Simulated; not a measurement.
# AlN (F-43m): V_Al-O_N, q = −3

One charge state (−3) of a complex in AlN (F-43m), run in a cell of 54 host atoms with 1 site emptied and O put on another atom's site.

Method: plane-wave PAW DFT, r2SCAN; relaxation and single points of a defect supercell at fixed charge in a uniform background.

## Step 1: The structure

The cell holds 53 atoms: 26 Al, 26 N and 1 O. Cell: a = 9.269 Å, b = 9.269 Å, c = 9.269 Å, α = 60.0°, β = 60.0°, γ = 60.0°. It derives from AlN (space group F-43m). Nearest the centre at fractional (0.375, 0.542, 0.708): O30 at 0.95 Å, Al29 at 2.38 Å, N34 at 2.38 Å, Al46 at 2.38 Å, Al25 at 2.38 Å, N18 at 2.38 Å, N35 at 2.38 Å, N28 at 3.23 Å. The cell carries charge −3.

As a file:

```xyz
53
Lattice="0.0000 6.5542 6.5542 6.5542 0.0000 6.5542 6.5542 6.5542 0.0000" Properties=species:S:1:pos:R:3 pbc="T T T"
Al    0.0000    0.0000    0.0000
N     1.0924    1.0924    1.0924
Al    2.1847    2.1847    0.0000
N     3.2771    3.2771    1.0924
Al    4.3695    4.3695    0.0000
N     5.4618    5.4618    1.0924
Al    2.1847    0.0000    2.1847
N     3.2771    1.0924    3.2771
Al    4.3695    2.1847    2.1847
N     5.4618    3.2771    3.2771
Al    6.5542    4.3695    2.1847
N     7.6466    5.4618    3.2771
Al    4.3695    0.0000    4.3695
N     5.4618    1.0924    5.4618
Al    6.5542    2.1847    4.3695
N     7.6466    3.2771    5.4618
Al    8.7389    4.3695    4.3695
N     9.8313    5.4618    5.4618
Al    0.0000    2.1847    2.1847
N     1.0924    3.2771    3.2771
Al    2.1847    4.3695    2.1847
N     3.2771    5.4618    3.2771
Al    4.3695    6.5542    2.1847
N     5.4618    7.6466    3.2771
Al    2.1847    2.1847    4.3695
N     3.2771    3.2771    5.4618
Al    4.3695    4.3695    4.3695
N     5.4618    5.4618    5.4618
Al    6.5542    6.5542    4.3695
O     7.6466    7.6466    5.4618
Al    4.3695    2.1847    6.5542
N     5.4618    3.2771    7.6466
Al    6.5542    4.3695    6.5542
N     7.6466    5.4618    7.6466
N     9.8313    7.6466    7.6466
Al    0.0000    4.3695    4.3695
N     1.0924    5.4618    5.4618
Al    2.1847    6.5542    4.3695
N     3.2771    7.6466    5.4618
Al    4.3695    8.7389    4.3695
N     5.4618    9.8313    5.4618
Al    2.1847    4.3695    6.5542
N     3.2771    5.4618    7.6466
Al    4.3695    6.5542    6.5542
N     5.4618    7.6466    7.6466
Al    6.5542    8.7389    6.5542
N     7.6466    9.8313    7.6466
Al    4.3695    4.3695    8.7389
N     5.4618    5.4618    9.8313
Al    6.5542    6.5542    8.7389
N     7.6466    7.6466    9.8313
Al    8.7389    8.7389    8.7389
N     9.8313    9.8313    9.8313
```

The host's dielectric constants go in as inputs: 4.64 for the electrons alone, 8.51 with the ions, computed on the host (DFPT, PBEsol, on the r2SCAN cell), and a cell off the functional's own equilibrium shifts the ionic part.

The cell's shortest repeat is 9.3 Å.

The total moment is held at 1 μB.

## Step 2: Relaxation, r2SCAN

Each atom starts 0.05 Å or so off its site in a random direction: a symmetric start keeps its symmetry, and would miss off-centre moves and Jahn–Teller distortions. Forces are taken at one point at (¼, ¼, ¼). The cell holds 3 electrons more than the neutral one, with a uniform background that keeps it neutral on the whole. The electron count is odd, so at least one spin is unpaired; this run locks the moment at 1 μB.

The input, qm3_M1.relax/input.yaml:

```yaml
crystal:
  lattice:
    - [0.0, 2.18472995, 2.18472995]
    - [2.18472995, 0.0, 2.18472995]
    - [2.18472995, 2.18472995, 0.0]
  atoms:
    - { symbol: Al, position: [0.0, 0.0, 0.0] }
    - { symbol: "N", position: [0.25, 0.25, 0.25] }
  supercell: [3, 3, 3]
  defects: [{ vacancy: 34 }, { substitution: { at: 29, symbol: O } }]
total_charge: -3
basis:
  ecutwfc: 500
  xc_grid: 2
hamiltonian:
  xc: r2scan
  pseudopotentials: { kind: paw, paw: { folder: soft_1 } }
kpoints:
  mp_grid: { grid: [1, 1, 1], shift: [0.25, 0.25, 0.25] }
magnetization:
  spin_polarized: true
  initial_magnetization: 1
  spin_locking: { lock_magnetization: hard }
scf:
  occupations: { method: fixed }
  max_iter: 80
output:
  forces: true
  charged_corrections:
    epsilon: 4.64
    static_epsilon: 8.51
    defect_position: [0.375, 0.541667, 0.708333]
relax:
  f_tol: 0.02
  max_steps: 80
  random_displacement: { amplitude: 0.05, seed: 5152 }
checkpoint:
  write: "../qm3_M1.relax.run"
  compress: false
  write_wavefunctions: true
  write_every: 100000
```

On the command line:

```sh
dft run input.yaml --threads 4 --pin off --max-ram 7536MiB --backend cpu --events-out ev --progress --plain --runs-dir out
```

Numbers of over 12 decimals in the logs are rounded to 6 here.

Log:

```text
[... repeated set-up lines and file paths are left out, and long positions are rounded to six places ...]
Warning: This run holds its total moment fixed (magnetization.spin_locking.lock_magnetization: hard) and mixes its density by anderson or broyden (scf.mixing.algorithm, typed or taken by auto). [...]
Engine: dft, aarch64-unknown-linux-gnu
Pseudopotentials: kind: paw
Pseudopotential: Al, paw, valence charge 3, recommended cutoff 500 eV (meta_gga), soft_1/Al.paw
Pseudopotential: N, paw, valence charge 5, recommended cutoff 500 eV (meta_gga), soft_1/N.paw
Pseudopotential: O, paw, valence charge 6, recommended cutoff 500 eV (meta_gga), soft_1/O.paw
Functional definition: r2SCAN
  parameter k0 = 0.174
  parameter k1 = 0.065
  parameter a1 = 4.9479
  exchange = r2scan_x(k0 = k0, k1 = k1, a1 = a1)
  correlation = r2scan_c
Crystal: 53 atoms, lattice volume = 563.102 Å³
Basis set: ecut = 500 eV, 14331 PW (Γ), exchange–correlation on 144×144×144 points (8 copies of the dense FFT grid, shifted against one another)
Bands: 162, of which v1, the nominal top of the filled ones, is band 109 counted from 1 (108 counted from 0)
Symmetry: 1 space group operations
k-points: 1
Non-local potential: Al, projectors of the file, l = 0: 2, l = 1: 2, l = 2: 1
Non-local potential: N, projectors of the file, l = 0: 2, l = 1: 2, l = 2: 1
Non-local potential: O, projectors of the file, l = 0: 2, l = 1: 2, l = 2: 1
PAW form: soft (Blöchl's): semilocal exchange-correlation on the pseudo side does not see the compensation charge
PAW frozen core: Al, regenerated for the run's functional (the file was generated under x = pbe(κ = 0.804, μ = 0.219515), c = pbe(β = 0.066725))
PAW frozen core: N, regenerated for the run's functional (the file was generated under x = pbe(κ = 0.804, μ = 0.219515), c = pbe(β = 0.066725))
PAW frozen core: O, regenerated for the run's functional (the file was generated under x = pbe(κ = 0.804, μ = 0.219515), c = pbe(β = 0.066725))
PAW one-centre angular grid: Al, 302 points (default); XC on 160 Gauss nodes
PAW one-centre angular grid: N, 302 points (default); XC on 160 Gauss nodes
PAW one-centre angular grid: O, 302 points (default); XC on 160 Gauss nodes
Initial density: superposition of atomic densities (chi_scale 0.1, normalization cell, long waves kept (reshape's long-wave potential 0.28 eV rms))
Starting moments: Σ|m| = 1 μB on 53 of 53 sites
Initial wavefunctions: pseudopotential atomic-orbital guess
Functional: x = r2scan, c = r2scan; τ floored in thin density (d = 2e-4 eV/Å³)
SCF iter   1: F=—  HF=-24693.661581 eV  |F-HF|=—  |Δ(HF+E_count)|=         —  Δρ=6.14e-2 (↑6.11e-2 ↓6.14e-2)  dr2=1.08e2  dr2_τ=3.32e0  dr2_m=4.46e-3  M=1.000 μB ∫|m|=1.001 μB  β_m=1.20  ethr=3.10e-3  ⟨swp⟩=5.0  Hψ=1074  notcnv=0  defer=100
preconditioner: auto → Resta (q_TF=auto, 2.327 Å⁻¹)  ε∞=3.3  [insulator: Δε(μ)=0.615 eV  Ē_g=15.067 eV  n_scr=112 (ndim 8)  ℏωp=23.1 eV  f_vac=0.000  ε∞_Penn≈3.3]
spin=Collinear: Resta preconditioning applied to the charge; magnetization (m = ρ↑ − ρ↓) channel mixes plain (no charge-response kernel on spin).
SCF iter   2: F=—  HF=-24674.143058 eV  |F-HF|=—  |Δ(HF+E_count)|=    1.95e1  Δρ=3.25e-2 (↑3.25e-2 ↓3.25e-2)  dr2=3.02e1  dr2_τ=2.42e-1  dr2_m=2.26e-3  M=1.000 μB ∫|m|=1.070 μB  β_m=1.20  ethr=3.10e-3  ⟨swp⟩=3.0  Hψ=574  notcnv=0  defer=101  κ⁻¹=1.0e0(r=1)
SCF iter   3: F=—  HF=-24671.192895 eV  |F-HF|=—  |Δ(HF+E_count)|=    2.95e0  Δρ=1.76e-2 (↑1.76e-2 ↓1.72e-2)  dr2=4.38e0  dr2_τ=4.55e-2  dr2_m=4.40e-3  M=1.000 μB ∫|m|=1.129 μB  β_m=1.20  ethr=3.10e-3  ⟨swp⟩=2.5  Hψ=511  notcnv=0  defer=101  κ⁻¹=6.5e-2(r=2)
SCF iter   4: F=—  HF=-24671.606171 eV  |F-HF|=—  |Δ(HF+E_count)|=   4.13e-1  Δρ=1.14e-2 (↑1.14e-2 ↓1.13e-2)  dr2=1.55e0  dr2_τ=2.08e-2  dr2_m=1.05e-3  M=1.000 μB ∫|m|=1.169 μB  β_m=1.20  ethr=2.02e-3  ⟨swp⟩=2.5  Hψ=375  notcnv=0  defer=102  κ⁻¹=8.3e-3(r=3)
SCF iter   5: F=—  HF=-24671.714921 eV  |F-HF|=—  |Δ(HF+E_count)|=   1.09e-1  Δρ=2.34e-3 (↑1.83e-3 ↓2.34e-3)  dr2=8.95e-2  dr2_τ=1.17e-3  dr2_m=1.89e-3  M=1.000 μB ∫|m|=1.194 μB  β_m=1.20  ethr=7.14e-4  ⟨swp⟩=2.5  Hψ=508  notcnv=0  defer=102  κ⁻¹=6.2e-4(r=4)
SCF iter   6: F=—  HF=-24671.740214 eV  |F-HF|=—  |Δ(HF+E_count)|=   2.53e-2  Δρ=9.42e-4 (↑9.42e-4 ↓9.12e-4)  dr2=2.30e-2  dr2_τ=1.66e-4  dr2_m=2.69e-4  M=1.000 μB ∫|m|=1.144 μB  β_m=1.20  ethr=4.13e-5  ⟨swp⟩=3.0  Hψ=429  notcnv=0  defer=103  κ⁻¹=1.8e-4(r=5)
SCF iter   7: F=—  HF=-24671.743972 eV  |F-HF|=—  |Δ(HF+E_count)|=   3.76e-3  Δρ=5.73e-4 (↑5.70e-4 ↓5.73e-4)  dr2=8.13e-3  dr2_τ=6.15e-5  dr2_m=3.86e-5  M=1.000 μB ∫|m|=1.150 μB  β_m=1.20  ethr=1.06e-5  ⟨swp⟩=3.0  Hψ=401  notcnv=0  defer=103  κ⁻¹=6.9e-5(r=6)
SCF iter   8: F=—  HF=-24671.745546 eV  |F-HF|=—  |Δ(HF+E_count)|=   1.57e-3  Δρ=2.35e-4 (↑2.17e-4 ↓2.35e-4)  dr2=1.11e-3  dr2_τ=7.77e-6  dr2_m=2.32e-5  M=1.000 μB ∫|m|=1.152 μB  β_m=1.20  ethr=3.75e-6  ⟨swp⟩=2.0  Hψ=489  notcnv=0  defer=103  κ⁻¹=1.3e-5(r=7)
SCF iter   9: F=—  HF=-24671.745931 eV  |F-HF|=—  |Δ(HF+E_count)|=   3.85e-4  Δρ=1.28e-4 (↑1.25e-4 ↓1.28e-4)  dr2=3.80e-4  dr2_τ=2.36e-6  dr2_m=4.85e-6  M=1.000 μB ∫|m|=1.150 μB  β_m=1.20  ethr=5.14e-7  ⟨swp⟩=2.0  Hψ=397  notcnv=0  defer=103  κ⁻¹=3.8e-6(r=8)
SCF iter  10: F=—  HF=-24671.746010 eV  |F-HF|=—  |Δ(HF+E_count)|=   7.87e-5  Δρ=7.97e-5 (↑7.97e-5 ↓7.71e-5)  dr2=1.54e-4  dr2_τ=8.85e-7  dr2_m=1.40e-6  M=1.000 μB ∫|m|=1.149 μB  β_m=1.20  ethr=1.75e-7  ⟨swp⟩=2.0  Hψ=395  notcnv=0  defer=103  κ⁻¹=1.8e-6(r=8)
SCF iter  11: F=—  HF=-24671.746041 eV  |F-HF|=—  |Δ(HF+E_count)|=   3.14e-5  Δρ=3.33e-5 (↑3.33e-5 ↓3.29e-5)  dr2=2.09e-5  dr2_τ=1.73e-7  dr2_m=7.21e-7  M=1.000 μB ∫|m|=1.150 μB  β_m=1.20  ethr=7.11e-8  ⟨swp⟩=2.0  Hψ=372  notcnv=0  defer=103  κ⁻¹=6.4e-6(r=8)
SCF iter  12: F=—  HF=-24671.746057 eV  |F-HF|=—  |Δ(HF+E_count)|=   1.59e-5  Δρ=2.08e-5 (↑2.08e-5 ↓1.47e-5)  dr2=7.92e-6  dr2_τ=6.06e-8  dr2_m=3.68e-7  M=1.000 μB ∫|m|=1.150 μB  β_m=1.20  ethr=4.61e-9  ⟨swp⟩=3.5  Hψ=767  notcnv=0  κ⁻¹=2.8e-6(r=8)
SCF iter  13: F=—  HF=-24671.746059 eV  |F-HF|=—  |Δ(HF+E_count)|=   2.26e-6  Δρ=1.68e-5 (↑1.68e-5 ↓1.24e-5)  dr2=5.18e-6  dr2_τ=4.24e-8  dr2_m=1.48e-7  M=1.000 μB ∫|m|=1.150 μB  β_m=1.20  ethr=3.65e-9  ⟨swp⟩=3.5  Hψ=711  notcnv=0  κ⁻¹=7.6e-6(r=8)
SCF iter  14: F=—  HF=-24671.746061 eV  |F-HF|=—  |Δ(HF+E_count)|=   1.65e-6  Δρ=9.92e-6 (↑9.92e-6 ↓8.89e-6)  dr2=1.33e-6  dr2_τ=1.87e-8  dr2_m=2.37e-8  M=1.000 μB ∫|m|=1.150 μB  β_m=1.20  ethr=2.39e-9  ⟨swp⟩=3.5  Hψ=740  notcnv=0  κ⁻¹=1.2e-5(r=8)
[...]
SCF iter   2: F=—  HF=-24674.900310 eV  |F-HF|=—  |Δ(HF+E_count)|=   4.74e-6  Δρ=7.71e-5 (↑7.71e-5 ↓7.46e-5)  dr2=1.27e-4  dr2_τ=7.45e-7  dr2_m=2.32e-7  M=1.000 μB ∫|m|=1.099 μB  β_m=1.20  ethr=9.29e-8  ⟨swp⟩=2.0  Hψ=558  notcnv=0  defer=100  κ⁻¹=1.0e0(r=1)
SCF iter   3: F=—  HF=-24674.900301 eV  |F-HF|=—  |Δ(HF+E_count)|=   9.10e-6  Δρ=4.45e-5 (↑4.22e-5 ↓4.45e-5)  dr2=3.86e-5  dr2_τ=2.81e-7  dr2_m=8.81e-8  M=1.000 μB ∫|m|=1.099 μB  β_m=1.20  ethr=5.85e-8  ⟨swp⟩=2.5  Hψ=416  notcnv=0  defer=99  κ⁻¹=7.3e-2(r=2)
SCF iter   4: F=—  HF=-24674.900056 eV  |F-HF|=—  |Δ(HF+E_count)|=   2.45e-4  Δρ=1.38e-5 (↑1.30e-5 ↓1.38e-5)  dr2=3.26e-6  dr2_τ=3.06e-8  dr2_m=5.30e-8  M=1.000 μB ∫|m|=1.099 μB  β_m=1.20  ethr=1.78e-8  ⟨swp⟩=2.0  Hψ=442  notcnv=0  defer=99  κ⁻¹=2.9e-3(r=3)
SCF iter   5: F=—  HF=-24674.900056 eV  |F-HF|=—  |Δ(HF+E_count)|=   4.48e-7  Δρ=6.74e-6 (↑6.74e-6 ↓6.66e-6)  dr2=8.54e-7  dr2_τ=7.17e-9  dr2_m=9.09e-9  M=1.000 μB ∫|m|=1.099 μB  β_m=1.20  ethr=1.50e-9  ⟨swp⟩=2.5  Hψ=400  notcnv=0  defer=99  κ⁻¹=8.1e-4(r=4)
SCF iter   6: F=—  HF=-24674.900056 eV  |F-HF|=—  |Δ(HF+E_count)|=   1.74e-7  Δρ=2.83e-6 (↑2.77e-6 ↓2.83e-6)  dr2=1.33e-7  dr2_τ=1.36e-9  dr2_m=2.22e-9  M=1.000 μB ∫|m|=1.099 μB  β_m=1.20  ethr=3.94e-10  ⟨swp⟩=2.0  Hψ=399  notcnv=0  defer=99  κ⁻¹=2.3e-4(r=5)
SCF iter   7: F=—  HF=-24674.900056 eV  |F-HF|=—  |Δ(HF+E_count)|=   4.83e-8  Δρ=1.39e-6 (↑1.39e-6 ↓1.36e-6)  dr2=2.79e-8  dr2_τ=3.52e-10  dr2_m=2.85e-10  M=1.000 μB ∫|m|=1.099 μB  β_m=1.20  ethr=4.61e-11  ⟨swp⟩=3.5  Hψ=767  notcnv=0  κ⁻¹=5.5e-5(r=6)
SCF iter   8: F=-24674.900056 eV  HF=-24674.900056 eV  |F-HF|=2.02e-9  |Δ(HF+E_count)|=   1.17e-8  Δρ=5.93e-7 (↑5.93e-7 ↓5.81e-7)  dr2=5.15e-9  dr2_τ=6.19e-11  dr2_m=3.46e-11  M=1.000 μB ∫|m|=1.099 μB  ethr=1.28e-11  ⟨swp⟩=3.0  Hψ=711  notcnv=0
SCF 9 converged in 8 iterations: F = -24674.900056 eV  dr2 = 5.15e-9
relax step   9: F+E_penalty+E_count = -24674.90005650 eV  Δ(F+E_penalty+E_count) = -3.464e-4 eV  max|allowed force component| = 8.009e-3 eV/Å  Δτ_max = 0.0046 Å  (8 SCF iters, accepted)
NSCF: frozen V_eff on 1 k-points
the band table was solved once a step of the walk had ended and its energy, with any forces and stress, was formed, with the checks that follow a solve (1942 applications of the Hamiltonian). They found nothing against the state; [...]
iter 1 solved again at ethr=2.38e-12 eV; its pass at ethr=3.10e-3 eV (dr2=5.16e-9 eV) is discarded
SCF iter   1: F=—  HF=-24674.900056 eV  |F-HF|=—  |Δ(HF+E_count)|=         —  Δρ=5.93e-7 (↑5.93e-7 ↓5.81e-7)  dr2=5.15e-9  dr2_τ=6.19e-11  dr2_m=3.42e-11  M=1.000 μB ∫|m|=1.099 μB  β_m=1.20  ethr=2.38e-12  ⟨swp⟩=1.5  Hψ=1013  notcnv=0
SCF iter   2: F=-24674.900056 eV  HF=-24674.900056 eV  |F-HF|=1.41e-9  |Δ(HF+E_count)|=   1.12e-9  Δρ=4.35e-7 (↑4.35e-7 ↓4.34e-7)  dr2=2.91e-9  dr2_τ=3.27e-11  dr2_m=1.01e-12  M=1.000 μB ∫|m|=1.099 μB  ethr=2.37e-12  ⟨swp⟩=2.0  Hψ=549  notcnv=0
SCF 10 converged in 2 iterations: F = -24674.900056 eV  dr2 = 2.91e-9
NSCF: frozen V_eff on 1 k-points
the band table was solved once a step of the walk had ended and its energy, with any forces and stress, was formed, with the checks that follow a solve (1303 applications of the Hamiltonian). They found nothing against the state; [...]
SCF converged after 2 iterations
Stability not checked: this state was not tested for a lower state beside it, because the mixer in use, unlike msr1, does not test its closes by its own steps (another_mixer; see scf.mixing.algorithm and scf.lower_state_search)
Magnetization: 1.0000 μB (109.0000 up, 108.0000 down)
Absolute magnetization: 1.1013 μB (∫|ρ↑−ρ↓|, with the PAW one-centre terms)
Spin contamination: 0.0039 ħ² per cell (⟨S²⟩ above its minimum at these occupations)
Per-site moments (μB) at R_I (Å): [(0.00200204, 0.773781), (0.022032, 0.770787), (0.00255699, 0.770787), [... 50 left out ...]
Free energy (F): -24674.900056 eV
Harris-Foulkes:  -24674.900056 eV  (|F-HF|=1.41e-9)
Internal energy: -24674.900056 eV  (E = F + TS)
E sigma→0 (E₀):  -24674.900056 eV
Fermi energy:    10.304895 (↑ 10.304895, ↓ 8.045623) eV
--- Per-component energies (eV) ---
  E_band       = 246.534785
  E_kinetic    = 4323.799663
  E_local      = -6026.198533  (includes V_loc(G=0)·N_el)
  E_nonlocal   = 1191.961308
  E_hartree    = 2240.625694
  E_xc         = -2602.489898
  E_vxc        = -3206.841172  (∫ρ·V_xc dr)
  E_paw        = -15899.211528  (= ΣΔE_a)
  E_vpaw       = -690.104222  (= ΣTr[D̂ρ^β])
  E_aug_tail   = 0.000177  (compensation charges beyond the density's cutoff)
  E_vtau       = 172.666247  (kinetic-family band-sum trace: ∫τ·v_τ [+ j·A + Jᵃ·Aᵃ] dr)
  E_ewald      = -7901.023502
  E_core_change = -2.363437  (= ΣΔE_core)
  E_smearing   = -0.000000  (= −TS)
  E_closure    = 0.000000  (closes the sum)
  E_deformation_potential = -50.208683  (in the stress; not in F)
  Σ components = -24674.900056   (vs F -24674.900056, Δ=0.00e0)
--- Forces (eV/Å), atoms counted from 1 ---
  atom   1  Al     0.00243827     0.00166625     0.00231249
  atom   2  N      0.00263980    -0.00155218     0.00472876
  [... 10 atoms left out ...]
  atom  13  Al    -0.00333125     0.00141019     0.00113857
  [... 4 atoms left out ...]
  atom  18  N      0.00217891    -0.00034945    -0.00289495
  [... 6 atoms left out ...]
  atom  25  Al    -0.00569642    -0.00195844    -0.00059378
  [... 3 atoms left out ...]
  atom  29  Al    -0.00255120     0.00042257    -0.00550110
  atom  30  O      0.00506730     0.00488102     0.00038979
  atom  31  Al    -0.00458184    -0.00480717     0.00485960
  [... 2 atoms left out ...]
  atom  34  N     -0.00457012    -0.00139798     0.00318532
  atom  35  N      0.00501127     0.00357017     0.00113243
  [... 10 atoms left out ...]
  atom  46  Al    -0.00218403     0.00134728    -0.00772259
  [... 5 atoms left out ...]
  atom  52  Al     0.00471810    -0.00469470    -0.00273775
  [... 1 atom left out ...]
  max |Σ_I F_I| component: 1.52e-2 eV/Å
--- Charged-cell corrections in eV (Makov–Payne, q = -3.000 e, ε = 8.510) ---
  F (periodic)     = -24674.900056  (uncorrected; the corrections below are reported, never added to it)
  E_corr1          = +2.663250  (monopole, q²α_M/2εL)
  F Makov-Payne    = -24672.236806  (F + E_corr1; no measured alignment; for a localised charge, not one spread in a band: unchecked)
  no potential alignment in this run, which stands beside a crystal: run the host's input off dft write-host-input, and read the two finished runs by dft place-levels (neither reads a slab, a wire or a sheet, whose cell leaves a vacuum)
--- Band table (eV) ---
  k-point 0 ↑: bands = ["-12.6955", "-9.3056", "-8.5968", "-8.2747", [... 154 left out ...] "17.6747", "18.1049", "18.3762", "18.4635"]
  k-point 0 ↓: bands = ["-12.6256", "-9.2861", "-8.5767", "-8.2513", [... 154 left out ...] "17.6991", "18.1436", "18.4742", "18.5126"]
--- Relaxed structure (9 steps of the walk, 7 accepted, 0 SCFs on fresh bases) ---
  F+E_penalty+E_count = -24674.90005650 eV   max|allowed force component| = 8.009e-3 eV/Å
  atoms:
    - { symbol: Al, position: [0.000942, -0.001446, -0.000560] }
    - { symbol: N, position: [0.079700, 0.080106, 0.086929] }
    [... 10 atoms left out ...]
    - { symbol: Al, position: [0.000528, 0.671115, -0.005796] }
    [... 4 atoms left out ...]
    - { symbol: N, position: [0.060186, 0.757026, 0.758010] }
    [... 6 atoms left out ...]
    - { symbol: Al, position: [0.329100, 0.330252, -0.006729] }
    [... 3 atoms left out ...]
    - { symbol: Al, position: [0.329162, 0.330302, 0.679107] }
    - { symbol: O, position: [0.435988, 0.389814, 0.752879] }
    - { symbol: Al, position: [0.335322, 0.669949, -0.007521] }
    [... 2 atoms left out ...]
    - { symbol: N, position: [0.424190, 0.756226, 0.396064] }
    - { symbol: N, position: [0.424562, 0.756601, 0.756865] }
    [... 10 atoms left out ...]
    - { symbol: Al, position: [0.670004, 0.333383, 0.664558] }
    [... 5 atoms left out ...]
    - { symbol: Al, position: [0.659934, 0.670079, 0.667610] }
    [... 1 atom left out ...]
```

Run time: 3.1 min. Hardware: 4 threads of Arm Neoverse V1, shared host; peak memory 1.8 GiB; 12 min of CPU time.

Step by step:

| step | energy less that of the first step (eV) | largest force component (eV/Å) |
| --- | --- | --- |
| 1 | 0.0000 | 2.8042 |
| 2 | -2.2518 | 1.4690 |
| 3 | -2.9894 | 0.5703 |
| 4 | -3.0978 | 0.3970 |
| 5 | -3.0960 | 0.6281 |
| 6 | -3.1488 | 0.1342 |
| 7 | -3.1434 | 0.2046 |
| 8 | -3.1536 | 0.0358 |
| 9 | -3.1540 | 0.0080 |

Relaxation steps 5, 7 were tried and not accepted.

The atoms that moved most (Å, from the sites as typed, ahead of the random displacement, the mean shift of all atoms taken out):

```csv
atom,dx,dy,dz,length
O30,-0.154,0.146,-0.056,0.220
N18,0.102,-0.098,-0.112,0.181
N35,0.091,0.098,0.088,0.160
N34,-0.091,-0.085,0.083,0.150
Al7,-0.064,0.063,0.080,0.120
Al25,-0.061,-0.071,-0.055,0.108
Al29,0.065,0.055,-0.054,0.101
Al19,0.041,-0.045,0.050,0.078
```

The largest force component ends at 0.0080 eV/Å, within the tolerance of 0.02 eV/Å. The energy fell by 3.15 eV, counted from the randomly displaced start.

Neighbours of the ideal centre at the end:

```
atom  distance (Å)
 O30         1.152
Al25         2.352
Al29         2.360
Al46         2.401
 N34         2.524
 N35         2.530
 N18         2.542
Al31         3.196
 N26         3.198
Al52         3.199
 N28         3.201
Al50         3.203
Al33         3.205
Al13         3.213
Al17         3.217
 N45         3.229
```

(Continued in part 2 of 2.)

[Logs are printed without paths, hosts, clocks, repeated set-up lines and the standing remarks that a program may print on its own settings, such as how far it seeks lower states.]

[Hosts, paths, dates, database ids (printed as entryN), source tags and the programs' standing remarks are cut or masked in the printed files.]

[A defect's name tells the site on which it was built; relaxed atoms can leave that site.]

[For some hosts the program warned that the k-mesh of the response run may be too coarse for force constants and the static dielectric constant; such warnings are not shown here.]
